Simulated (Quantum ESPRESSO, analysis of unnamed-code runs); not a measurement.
Computed results, one entry a study. Some values are withheld and marked by numbers in brackets.

**Vibrations at H_F in ScOF (P2_1/c) from displaced atoms (Quantum ESPRESSO)**

The cell holds 48 atoms: 16 Sc, 16 O, 15 F and 1 H. Cell: a = 9.449 Å, b = 8.408 Å, c = 9.449 Å, α = 109.8°, β = 114.3°, γ = 108.8°. It derives from ScOF. Nearest the centre at fractional (0.492, 0.801, 0.635): H34 at 0.04 Å, Sc11 at 2.11 Å, Sc14 at 2.17 Å, Sc1 at 2.24 Å, O21 at 2.51 Å, F44 at 2.55 Å, F47 at 2.69 Å, F46 at 2.72 Å.

| Property | Result |
| --- | --- |
| method | Quantum ESPRESSO plane-wave DFT, PBEsol, GBRV 1.5 PBEsol potentials; relaxation of all atoms of a defect supercell at fixed charge in a uniform background (and 2 further levels or steps) |
| program | Quantum ESPRESSO 7.5 and analysis of the unnamed code runs 0.2.0 |
| settings of one run | cutoff 612.256 eV, 197 bands, valence O: 6.0, F: 7.0, H: 1.0, Sc: 11.0 e, potential kinds O: us, F: us, H: us, Sc: us |
| cost | 25 runs, 15 min in all on 4 MPI ranks of Arm Neoverse V2, shared host (the runs of this entry) |
| notes | Limits: harmonic modes at zero temperature, one cell at the zone centre, and PBEsol’s own bond lengths, which move frequencies by a few per cent; hydrogen in a bridge or a short hydrogen bond is strongly anharmonic, and modes on the outer displaced atoms depend on the cut. |
| atoms displaced | 4 |
| highest modes | [1] |
| highest mode lies on | H34, share 1.00 |

**Question.** What are the withheld values?

[1] highest modes (Sc16HO16F15 (H_F)): 1160, 941, 669, 347 cm⁻¹. The highest mode lies at 1160 cm⁻¹, with a share of 1.00 on H34.

[Hosts, paths, dates, database ids (printed as entryN), source tags and the programs' standing remarks are cut or masked in the printed files.]
